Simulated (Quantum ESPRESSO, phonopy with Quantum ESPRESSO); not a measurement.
# Be2C (Fm-3m): phonons against volume, part 8 of 9

Aim: how the vibrations of Be2C shift with volume, and the expansion that follows.

Measurements to reproduce:
- heat capacity C_P per formula unit 43.3 J/mol/K near room temperature (given in “High-Throughput Prediction of Finite-Temperature Properties using the Quasi-Harmonic Approximation”, 2016, arXiv:1603.06924)

Quantum ESPRESSO 7.5; DFT PBE, scalar-relativistic, plane waves, GBRV ultrasoft pseudopotentials.

So far. Step 21 (Self-consistent run, V/V0 0.97): The run ends at a pressure of 6.49 GPa. Step 22 (Zone-centre response): The Born charges sum to zero within 0.020 e; the rest is removed before use. Acoustic frequencies in this log differ from zero by the error of the sum rule, which ph.x does not impose.

The database entry behind the starting cell differs from later determinations by our own check (0.1 to 0.3 % short, probably kX units), so it need not match the best structure at ambient conditions.

### Step 23. A displaced supercell

One atom (for the harmonic constants) or a pair of atoms (for the cubic ones) is moved by a few hundredths of an ångström; the forces on all atoms give a column of force constants. The threshold is tight because the forces are small.

System of this step: Be2C. It takes space group Cm (No. 8, monoclinic). Conventional cell: a = 10.502 Å, b = 6.063 Å, c = 6.063 Å, α = 90.00°, β = 125.26°, γ = 90.00°. Be has 4 C at 1.84 to 1.87 Å nearest. Nearest to Be lie 4 C at 1.86 Å. Be has 4 C at 1.86 Å nearest. Nearest to Be lie 4 C at 1.86 Å. Farther neighbours are not listed.

Input file disp-00001.in:

```
&CONTROL
  calculation = 'scf'
  prefix      = 'x'
  outdir      = './tmp'
  pseudo_dir  = './pseudo'
  tprnfor     = .true.
  disk_io     = 'none'
/
&SYSTEM
  ibrav       = 0
  nat         = 24
  ntyp        = 2
  ecutwfc     = 45.0
  ecutrho     = 270.0
  occupations = 'fixed'
  nbnd        = 50
/
&ELECTRONS
  conv_thr         = 1.0d-11
  mixing_beta      = 0.7
  electron_maxstep = 100
/
ATOMIC_SPECIES
 Be      9.0122  Be.upf
 C      12.0110  C.upf
CELL_PARAMETERS angstrom
     0.000000000    4.287472255    4.287472255
     4.287472255    0.000000000    4.287472255
     4.287472255    4.287472255    0.000000000
ATOMIC_POSITIONS crystal
 Be     0.128298479   0.125000000   0.125000000
 Be     0.625000000   0.125000000   0.125000000
 Be     0.125000000   0.625000000   0.125000000
 Be     0.625000000   0.625000000   0.125000000
 Be     0.125000000   0.125000000   0.625000000
 Be     0.625000000   0.125000000   0.625000000
 Be     0.125000000   0.625000000   0.625000000
 Be     0.625000000   0.625000000   0.625000000
 Be     0.375000000   0.375000000   0.375000000
 Be     0.875000000   0.375000000   0.375000000
 Be     0.375000000   0.875000000   0.375000000
 Be     0.875000000   0.875000000   0.375000000
 Be     0.375000000   0.375000000   0.875000000
 Be     0.875000000   0.375000000   0.875000000
 Be     0.375000000   0.875000000   0.875000000
 Be     0.875000000   0.875000000   0.875000000
 C      0.000000000   0.000000000   0.000000000
 C      0.500000000   0.000000000   0.000000000
 C      0.000000000   0.500000000   0.000000000
 C      0.500000000   0.500000000   0.000000000
 C      0.000000000   0.000000000   0.500000000
 C      0.500000000   0.000000000   0.500000000
 C      0.000000000   0.500000000   0.500000000
 C      0.500000000   0.500000000   0.500000000
K_POINTS automatic
 4 4 4 0 0 0
```

Command:

```sh
OMP_NUM_THREADS=1 mpirun -n 4 pw.x -nk 4 -in disp-00001.in > disp-00001.out
```

What it wrote:

```text
[banner, memory and clock lines left out]
Program PWSCF v.7.5

     Message from routine setup:
     using ibrav=0 with symmetry is DISCOURAGED, use correct ibrav instead

     G-vector sticks info

     bravais-lattice index     =            0
     lattice parameter (alat)  =      11.4582  a.u.
     unit-cell volume          =    1063.7279 (a.u.)^3
     number of atoms/cell      =           24
     number of atomic types    =            2
     number of electrons       =        96.00
[...]
atom    1 type  1   force =     0.00021826   -0.00766354   -0.00766354
     atom    2 type  1   force =    -0.00000217    0.00108096    0.00108096
     atom    3 type  1   force =     0.00056835   -0.00046684    0.00050695
[...]
atom   23 type  2   force =    -0.00001530   -0.00002526   -0.00002526
     atom   24 type  2   force =     0.00001499   -0.00002593   -0.00002593

     Total force =     0.012335     Total SCF correction =     0.000001
     Message from routine punch:
     Nothing written, as per user request (disk_io='none')
[key lines of the parts left out:]
!    total energy              =    -544.27117483 Ry
convergence has been achieved in  14 iterations
```

It took 82 s on 4 MPI ranks of Arm Neoverse V1, shared host.

### Step 24. Lattice dynamics at this volume, V/V0 0.97

This step: DFT PBE, scalar-relativistic, plane waves, GBRV ultrasoft pseudopotentials (phonopy with Quantum ESPRESSO 4.10.0 / 7.5).

The job ended after 82 s (8 threads; 11 min of CPU time).

Phonopy, LO-TO term from ph.x's tensors. Phonon branches along the path, in cm⁻¹:

```
    point  branch 1  branch 2  branch 3  branch 4  branch 5  branch 6  branch 7  branch 8  branch 9
        Γ         0         0         0       673       673       723       723       723       960
  halfway       312       312       567       601       621       621       758       758       968
        X       423       423       439       620       620       762       762       799       980
  halfway       425       432       461       611       642       761       764       786       964
        U       425       462       516       583       694       755       756       765       923
jump to K       425       462       517       583       694       755       756       765       923
  halfway       330       378       554       606       624       710       731       744       916
        Γ         0         0         0       673       673       723       723       723       960
  halfway       300       300       474       654       654       710       710       717       929
        L       427       427       626       626       654       703       703       814       817
  halfway       450       478       522       599       679       704       768       805       854
        W       398       466       594       594       642       729       729       859       883
  halfway       407       456       484       630       632       737       775       792       949
        X       423       423       439       620       620       762       762       799       980
```

The phonon branches as a text plot (rows in cm⁻¹):

```
    959 |****************          *********                 ****
    919 |                **     ***         ***             *
    878 |                  *****               *       *****
    837 |                                       ********** **
    796 |          ******   **                   ******      ****
    755 |  **************************           *   *****  ******
    715 |**                **********************************
    674 |****   **      ***      ************    ********
    633 |  *************      *******        *******     ********
    592 |     **       **** *****                 *********
    551 |     ****         ***  *            **     *  **  **
    510 |         *      *****                       **
    470 |          **  ****                 *       ***********
    429 |    *     ************* **             *****  **     ***
    388 |         *           ***          *   *         *****
    347 |       **              *            **
    306 |  ** **                 ****       *
    265 |    *                   **      **
    225 |                          **      *
    184 |  **                      **
    143 | *                          *  ***
    102 | *                          *  *
     61 |
     21 |*                            **
         Γ           X  U|K            Γ         L        W     X
```

No mode is imaginary beyond numerical noise along the path. The highest zone-centre mode (no LO–TO term) moved by +3.9 % for a volume change of -3.0 %.

The time given is that of the 2 pw.x runs on displaced cells behind this step.

### Step 25. Ground state at this cell, V/V0 1.05

A tight ground state at this cell gives the energy of this member; its pressure is the stress at this cutoff, which can carry an offset from the finite basis.

This step: DFT PBE, scalar-relativistic, plane waves, GBRV ultrasoft pseudopotentials (Quantum ESPRESSO 7.5).

System of this step: Be2C. Symmetry: Fm-3m, No. 225, cubic system. The conventional cell has a = 4.402 Å, b = 4.402 Å, c = 4.402 Å, α = 90.00°, β = 90.00°, γ = 90.00°. Nearest to Be lie 4 C at 1.91 Å. Nearest to C lie 8 Be at 1.91 Å. Farther neighbours are not listed.

Input file scf.in:

```
&CONTROL
  calculation = 'scf'
  prefix      = 'x'
  outdir      = './tmp'
  pseudo_dir  = './pseudo'
  tprnfor     = .true.
  tstress     = .true.
/
&SYSTEM
  ibrav       = 0
  nat         = 3
  ntyp        = 2
  ecutwfc     = 45.0
  ecutrho     = 270.0
  occupations = 'fixed'
  nbnd        = 8
/
&ELECTRONS
  conv_thr         = 1.0d-12
  mixing_beta      = 0.7
  electron_maxstep = 100
/
ATOMIC_SPECIES
 Be      9.0122  Be.upf
 C      12.0110  C.upf
CELL_PARAMETERS angstrom
     0.000000000    2.201120652    2.201120652
     2.201120652    0.000000000    2.201120652
     2.201120652    2.201120652    0.000000000
ATOMIC_POSITIONS crystal
 Be     0.250000000   0.250000000   0.250000000
 Be     0.750000000   0.750000000   0.750000000
 C      0.000000000   0.000000000   0.000000000
K_POINTS automatic
 12 12 12 0 0 0
```

Command:

```sh
OMP_NUM_THREADS=1 mpirun -n 8 pw.x -nk 8 -in scf.in > scf.out
```

What it wrote:

```text
[banner, memory and clock lines left out]
Program PWSCF v.7.5

     Message from routine setup:
     using ibrav=0 with symmetry is DISCOURAGED, use correct ibrav instead

     G-vector sticks info

     bravais-lattice index     =            0
     lattice parameter (alat)  =       5.8824  a.u.
     unit-cell volume          =     143.9323 (a.u.)^3
     number of atoms/cell      =            3
     number of atomic types    =            2
     number of electrons       =        12.00
[...]
atom    3 type  2   force =     0.00000000    0.00000000    0.00000000

     Total force =     0.000000     Total SCF correction =     0.000000

     Computing stress (Cartesian axis) and pressure

          total   stress  (Ry/bohr**3)                   (kbar)     P=      -90.45
  -0.00061485   0.00000000   0.00000000          -90.45        0.00        0.00
   0.00000000  -0.00061485   0.00000000            0.00      -90.45        0.00
   0.00000000   0.00000000  -0.00061485            0.00        0.00      -90.45

     XML data file, charge density, pseudopotentials, collected wavefunctions
[key lines of the parts left out:]
!    total energy              =     -68.03277625 Ry
convergence has been achieved in  22 iterations
```

Run time: 3 s. Hardware: 8 MPI ranks; 24 s of CPU time.

The run ends at a pressure of -9.04 GPa.

### Step 26. Born charges and dielectric tensor

In a polar crystal the Born charges and ε∞ give the long-range dipole term that a finite supercell misses. They are those of this k-mesh and were not tested on a denser one; where the gap is small they converge slowly, and the LO modes with them.

Input file ph.in:

```
phonons
&INPUTPH
  prefix = 'x'
  outdir = './tmp'
  fildyn = 'x.dyn'
  tr2_ph = 1.0d-18
  epsil  = .true.
/
0.000000000 0.000000000 0.000000000
```

scf.in is that of step 25.

Command:

```sh
OMP_NUM_THREADS=1 mpirun -n 8 ph.x -nk 8 -in ph.in > ph.out
```

What it wrote:

```text
[banner, memory and clock lines left out]
Program PHONON v.7.5

     ./tmp/x.save/

     IMPORTANT: XC functional enforced from input :
     Exchange-correlation= PBE
                           (   1   4   3   4   0   0   0)
     Any further DFT definition will be discarded
     Please, verify this is what you really want

     G-vector sticks info

     Reading collected, re-writing distributed wavefunctions in ./tmp/

     Number and degeneracy of irreps per q-point
       N         xq(1)         xq(2)         xq(3)   N irreps
[...]
freq (    1) =      -1.236032 [THz] =     -41.229603 [cm-1]
     freq (    2) =      -1.236032 [THz] =     -41.229603 [cm-1]
     freq (    3) =      -1.236032 [THz] =     -41.229603 [cm-1]
[...]
freq (    8) =      19.647329 [THz] =     655.364337 [cm-1]
     freq (    9) =      19.647329 [THz] =     655.364337 [cm-1]
 **************************************************************************

     Mode symmetry, O_h (m-3m)  point group:

     freq (   1-   3) =        -41.2  [cm-1]   --> T_1u G_15  G_4- I
     freq (   4-   6) =        579.2  [cm-1]   --> T_1u G_15  G_4- I
     freq (   7-   9) =        655.4  [cm-1]   --> T_2g G_25' G_5+ R
```

Run time: 32 s. Hardware: 8 MPI ranks; 4.2 min of CPU time.

ε∞:

```
7.10 0.00 0.00
0.00 7.10 0.00
0.00 0.00 7.10
```

The Born charges sum to zero within 0.018 e; the rest is removed before use. Acoustic frequencies in this log differ from zero by the error of the sum rule, which ph.x does not impose.

### Step 27. Forces on a displaced cell

One atom (for the harmonic constants) or a pair of atoms (for the cubic ones) is moved by a few hundredths of an ångström; the forces on all atoms give a column of force constants. The threshold is tight because the forces are small.

System of this step: Be2C. The structure is monoclinic, space group Cm (No. 8). Conventional cell: a = 10.783 Å, b = 6.226 Å, c = 6.226 Å, α = 90.00°, β = 125.26°, γ = 90.00°. Be has 4 C at 1.89 to 1.92 Å nearest. Nearest to Be lie 4 C at 1.91 Å. Be has 4 C at 1.91 Å nearest. Nearest to Be lie 4 C at 1.91 Å. Farther neighbours are not listed.

Changes to disp-00001.in since step 23:

```diff
@@ -26,7 +26,7 @@
 CELL_PARAMETERS angstrom
-     0.000000000    4.287472255    4.287472255
-     4.287472255    0.000000000    4.287472255
-     4.287472255    4.287472255    0.000000000
+     0.000000000    4.402241304    4.402241304
+     4.402241304    0.000000000    4.402241304
+     4.402241304    4.402241304    0.000000000
 ATOMIC_POSITIONS crystal
- Be     0.128298479   0.125000000   0.125000000
+ Be     0.128212485   0.125000000   0.125000000
  Be     0.625000000   0.125000000   0.125000000
```

Command:

```sh
OMP_NUM_THREADS=1 mpirun -n 4 pw.x -nk 4 -in disp-00001.in > disp-00001.out
```

What it wrote:

```text
[banner, memory and clock lines left out]
Program PWSCF v.7.5

     Message from routine setup:
     using ibrav=0 with symmetry is DISCOURAGED, use correct ibrav instead

     G-vector sticks info

     bravais-lattice index     =            0
     lattice parameter (alat)  =      11.7649  a.u.
     unit-cell volume          =    1151.4581 (a.u.)^3
     number of atoms/cell      =           24
     number of atomic types    =            2
     number of electrons       =        96.00
[...]
atom    1 type  1   force =     0.00014534   -0.00627008   -0.00627008
     atom    2 type  1   force =    -0.00000108    0.00101336    0.00101336
     atom    3 type  1   force =     0.00053219   -0.00045806    0.00047704
[...]
atom   23 type  2   force =    -0.00001181   -0.00002269   -0.00002269
     atom   24 type  2   force =     0.00001358   -0.00002317   -0.00002317

     Total force =     0.010234     Total SCF correction =     0.000000
     Message from routine punch:
     Nothing written, as per user request (disk_io='none')
[key lines of the parts left out:]
!    total energy              =    -544.26172481 Ry
convergence has been achieved in  17 iterations
```

Wall time 2 min (4 MPI ranks); 8 min of CPU time.

### Step 28. Lattice dynamics at this volume, V/V0 1.05

This step: DFT PBE, scalar-relativistic, plane waves, GBRV ultrasoft pseudopotentials (phonopy with Quantum ESPRESSO 4.10.0 / 7.5).

It took 2 min on 8 threads.

Phonopy, LO-TO term from ph.x's tensors. The phonon branches at the labelled points (cm⁻¹):

```
    point  branch 1  branch 2  branch 3  branch 4  branch 5  branch 6  branch 7  branch 8  branch 9
        Γ         0         0         0       580       580       656       656       656       882
  halfway       277       277       528       538       553       553       673       673       892
        X       361       361       379       577       577       670       670       731       918
  halfway       361       370       404       570       595       668       677       719       902
        U       360       398       464       547       632       662       684       694       858
jump to K       360       398       464       547       632       662       684       694       858
  halfway       292       360       504       547       557       616       645       681       842
        Γ         0         0         0       580       580       656       656       656       882
  halfway       284       284       427       579       579       625       625       659       854
        L       406       406       563       563       574       604       604       755       763
  halfway       392       430       482       555       592       617       688       743       789
        W       330       411       540       540       586       652       652       782       819
  halfway       341       400       423       582       593       640       707       709       886
        X       361       361       379       577       577       670       670       731       918
```

The phonon branches as a text plot (rows in cm⁻¹):

```
    899 |****************            ****                    ****
    860 |                **     *****    ****               *
    822 |                  *  **             ***        ****
    784 |                   **                  *   ********
    746 |            **     **                   *******    *   *
    707 |          **  *****  **                *            ***
    669 |*******************    ****************     ******** ***
    631 | ***   **       ********  ***   ******   ******** ***
    593 |**  *       ****     ** ********************************
    555 |  **********  **** *********          *************
    516 |     **           *  ***            **   **   *** *
    478 |       **        * **                      ***     *
    440 |         *      * *  **            *       ****     *
    402 |    *     ** *****      **             ******* ********
    363 |          ***********  *              *       **     ***
    325 |       ***           **           * **          *****
    287 |  ** **                *****       *
    249 |                        **
    210 |    *                     **    ***
    172 |  **                      **
    134 | *                          *  ***
     96 | *                          *  *
     57 |
     19 |*                            **
         Γ           X  U|K            Γ         L        W     X
```

No mode is imaginary beyond numerical noise along the path. The highest zone-centre mode (no LO–TO term) moved by -5.8 % for a volume change of +5.0 %.

The time given is that of the 2 pw.x runs on displaced cells behind this step.

(Continued in part 9 of 9.)

[Logs are printed without paths, hosts, clocks, repeated set-up lines and the standing remarks that a program may print on its own settings, such as how far it seeks lower states.]

[Hosts, paths, dates, database ids (printed as entryN), source tags and the programs' standing remarks are cut or masked in the printed files.]

[A step with changed settings may run another functional than the one named; its input shows which.]

[Of the runs on displaced cells, only some may be shown.]
